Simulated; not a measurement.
# Collinear magnetic orders of CrN, part 2 of 2

Does CrN prefer parallel or opposed moments?

Plane-wave spin-polarised DFT; first run at PBEsol with U = 3.5 eV on Cr d; each input names its own settings.

So far, largest site moment (μB): step 2 (run 1 (ferro ++++)) 2.55; step 3 (run 2 (antiferro +−−+)) 2.46; step 4 (order 3, typed as antiferro +−+−) 2.44; step 5 (order 4, typed as antiferro q=(0,1/2,1/2) +−−++−−+) 2.46.

In doubt: couplings from runs with rigid moments are approximate, which bears on exchange couplings and what follows from them.

## (6) Start 5: ferro ++++

An open shell under U can end in several orbital states, so this order is run again from the occupation matrices of the lowest run so far.

The input, input.yaml:

```yaml
crystal:
  lattice:
    - [4.8739258912, -1.4906390778, 0.0]
    - [4.8739258912, 1.4906390778, 0.0]
    - [-0.6945029, 0.0, 4.9249628251]
  atoms:
    - { symbol: Cr, position: [0.373864, 0.373864, 0.136682], spin: 3.0 }
    - { symbol: Cr, position: [0.626136, 0.626136, 0.863318], spin: 3.0 }
    - { symbol: Cr, position: [0.1262445, 0.1262445, 0.363382], spin: 3.0 }
    - { symbol: Cr, position: [0.8737555, 0.8737555, 0.636618], spin: 3.0 }
    - { symbol: "N", position: [0.0, 0.0, 0.0] }
    - { symbol: "N", position: [0.750072, 0.750072, 0.249966] }
    - { symbol: "N", position: [0.5, 0.5, 0.5] }
    - { symbol: "N", position: [0.249928, 0.249928, 0.750034] }
magnetization:
  spin_polarized: true
kpoints:
  mp_grid: { grid: [12, 12, 6] }
hamiltonian:
  xc: pbesol
  hubbard:
    occupation_matrices:
      a0_more:
        matrix:
          - [0.7209, 0.2771, 0.0, -0.0698, 0.0]
          - [0.2771, 0.6922, 0.0, 0.0693, 0.0]
          - [0.0, 0.0, 0.8978, 0.0, -0.2054]
          - [-0.0698, 0.0693, 0.0, 0.9639, 0.0]
          - [0.0, 0.0, -0.2054, 0.0, 0.4941]
      a0_less:
        matrix:
          - [0.186, -0.0728, 0.0, 0.0265, 0.0]
          - [-0.0728, 0.1731, 0.0, -0.0181, 0.0]
          - [0.0, 0.0, 0.143, 0.0, 0.0643]
          - [0.0265, -0.0181, 0.0, 0.1174, 0.0]
          - [0.0, 0.0, 0.0643, 0.0, 0.2292]
      a1_more:
        matrix:
          - [0.7209, 0.2771, 0.0, -0.0698, 0.0]
          - [0.2771, 0.6922, 0.0, 0.0693, 0.0]
          - [0.0, 0.0, 0.8978, 0.0, -0.2054]
          - [-0.0698, 0.0693, 0.0, 0.9639, 0.0]
          - [0.0, 0.0, -0.2054, 0.0, 0.4941]
      a1_less:
        matrix:
          - [0.186, -0.0728, 0.0, 0.0265, 0.0]
          - [-0.0728, 0.1731, 0.0, -0.0181, 0.0]
          - [0.0, 0.0, 0.143, 0.0, 0.0643]
          - [0.0265, -0.0181, 0.0, 0.1174, 0.0]
          - [0.0, 0.0, 0.0643, 0.0, 0.2292]
      a2_more:
        matrix:
          - [0.7209, 0.2771, 0.0, -0.0696, 0.0]
          - [0.2771, 0.6923, 0.0, 0.0692, 0.0]
          - [0.0, 0.0, 0.8978, 0.0, -0.2054]
          - [-0.0696, 0.0692, 0.0, 0.964, 0.0]
          - [0.0, 0.0, -0.2054, 0.0, 0.494]
      a2_less:
        matrix:
          - [0.186, -0.0728, 0.0, 0.0264, 0.0]
          - [-0.0728, 0.1731, 0.0, -0.0181, 0.0]
          - [0.0, 0.0, 0.143, 0.0, 0.0643]
          - [0.0264, -0.0181, 0.0, 0.1174, 0.0]
          - [0.0, 0.0, 0.0643, 0.0, 0.229]
      a3_more:
        matrix:
          - [0.7209, 0.2771, 0.0, -0.0696, 0.0]
          - [0.2771, 0.6923, 0.0, 0.0692, 0.0]
          - [0.0, 0.0, 0.8978, 0.0, -0.2054]
          - [-0.0696, 0.0692, 0.0, 0.964, 0.0]
          - [0.0, 0.0, -0.2054, 0.0, 0.494]
      a3_less:
        matrix:
          - [0.186, -0.0728, 0.0, 0.0264, 0.0]
          - [-0.0728, 0.1731, 0.0, -0.0181, 0.0]
          - [0.0, 0.0, 0.143, 0.0, 0.0643]
          - [0.0264, -0.0181, 0.0, 0.1174, 0.0]
          - [0.0, 0.0, 0.0643, 0.0, 0.229]
    sites:
      - { site: 0, l: d, u_eff: 3.5, starting_ns: [{ spin: up, occupation_matrix: a0_more }, { spin: down, occupation_matrix: a0_less }] }
      - { site: 1, l: d, u_eff: 3.5, starting_ns: [{ spin: up, occupation_matrix: a1_more }, { spin: down, occupation_matrix: a1_less }] }
      - { site: 2, l: d, u_eff: 3.5, starting_ns: [{ spin: up, occupation_matrix: a2_more }, { spin: down, occupation_matrix: a2_less }] }
      - { site: 3, l: d, u_eff: 3.5, starting_ns: [{ spin: up, occupation_matrix: a3_more }, { spin: down, occupation_matrix: a3_less }] }
    projectors: ortho-atomic
scf:
  occupations: { method: fermi_dirac, width: 0.02 }
  lower_state_search: "off"
checkpoint:
  write: ground.run
  compress: false
  write_wavefunctions: false
  write_every: 100000
```

Launch:

```console
$ dft run input.yaml --threads 4 --pin off --max-ram 8192MiB --backend cpu --events-out ev --progress --plain --runs-dir out
```

The job ended after 35 s (4 threads of Arm Neoverse V2, shared host; peak memory 1.6 GiB).

The run ends ferromagnetic, with moments up to 2.55 μB.

It ends on the same state as the earlier run of this order.

## (7) Ranking

Lowest of the starts tried; no proof of the ground state. Ranking, by row:

| typed order | final state | order kept | energy over the lowest (meV an atom) | energy (meV a magnetic atom) | largest moment (μB) | net moment (μB a cell) | atoms |
| --- | --- | --- | --- | --- | --- | --- | --- |
| antiferro +--+ | antiferromagnetic | yes | 0 | 0 | 2.461 | 0 | 8 |
| antiferro q=(0,1/2,1/2) +--++--+ | antiferromagnetic | yes | 7.037 | 14.07 | 2.463 | 0 | 16 |
| antiferro +-+- | antiferromagnetic | yes | 8.285 | 16.57 | 2.44 | 0 | 8 |
| ferro ++++ | ferromagnetic | yes | 77.55 | 155.1 | 2.551 | 12 | 8 |

## (8) Against a Heisenberg model

Couplings from a run on the lowest state (rigid moments), the nearest shells, then any above a tenth of the largest J:

| pair | distance (Å) | mean J (meV) | range within the shell (meV) |
| --- | --- | --- | --- |
| Cr–Cr | 2.80 | -19.0 | 0 |
| Cr–Cr | 2.90 | -8.23 | 0.012 |
| Cr–Cr | 2.96 | -4.13 | 0 |
| Cr–Cr | 2.97 | -2.99 | 0.080 |
| Cr–Cr | 2.98 | -0.883 | 0.018 |
| Cr–Cr | 3.00 | -1.45 | 0.11 |
| Cr–Cr | 4.08 | -8.52 | 0.052 |
| Cr–Cr | 4.09 | -7.15 | 0 |
| Cr–Cr | 4.21 | -4.31 | 0.017 |
| Cr–Cr | 4.25 | -3.63 | 0 |

With E = −Σ J e·e over ordered pairs, summed pair by pair out to 7.61 Å, the orders cost (meV a magnetic atom):

| typed order | self-consistent | from the couplings |
| --- | --- | --- |
| antiferro +--+ | 0.0 | 0.0 |
| antiferro q=(0,1/2,1/2) +--++--+ | 14.1 | 20.9 |
| antiferro +-+- | 16.6 | 25.2 |
| ferro ++++ | 155.1 | 122.5 |

## (9) Results

| Item | Value |
| --- | --- |
| lowest state found | antiferromagnetic (typed antiferro +−−+) |
| largest site moment in that state | 2.46 μB |
| net moment a cell in that state | 0 μB |
| next state | antiferromagnetic, 14.1 meV a magnetic atom higher |

In words: Of the runs that finished, the antiferromagnetic state from the start «antiferro +−−+» lies lowest, with moments up to 2.46 μB, 14 meV a magnetic atom below the next, another antiferromagnetic state. The moments on Cr change by no more than 5 % between the orders, so they keep their size. A coupling run on the lowest state with moments reads a negative rotation (-165 meV a cell at q = (-0.50, -0.50, 0.00) of its cell, a point of a coarse mesh), so another order, collinear or not, may lie lower; for orders in the ranking the self-consistent energies outweigh this reading. The couplings rank the orders as the self-consistent runs do; the largest miss is 32.6 meV, on an order at 155 meV.

To bear in mind: The k meshes of the cells are not all equivalent, which blurs small differences. Only 4 distinct end states were reached, which is no proof of the ground state: further patterns and wavevectors are not in the ranking. The cell is a computed entry of a database, at its computed volume; whether it is the phase that this substance takes at low temperature was not checked, so the results belong to this structure alone. The program's own search for lower states was off in the run that this rests on.

[Logs and program files are shortened in this print: banners, set-up blocks, solver, clock and traceback lines can be left out without a mark of their own.]

[Logs are printed without paths, hosts, clocks, repeated set-up lines and the standing remarks that a program may print on its own settings, such as how far it seeks lower states.]

[Hosts, paths, dates, database ids (printed as entryN), source tags and the programs' standing remarks are cut or masked in the printed files.]

[Where a cell is said to come from a database of computed structures, the database is the Materials Project.]
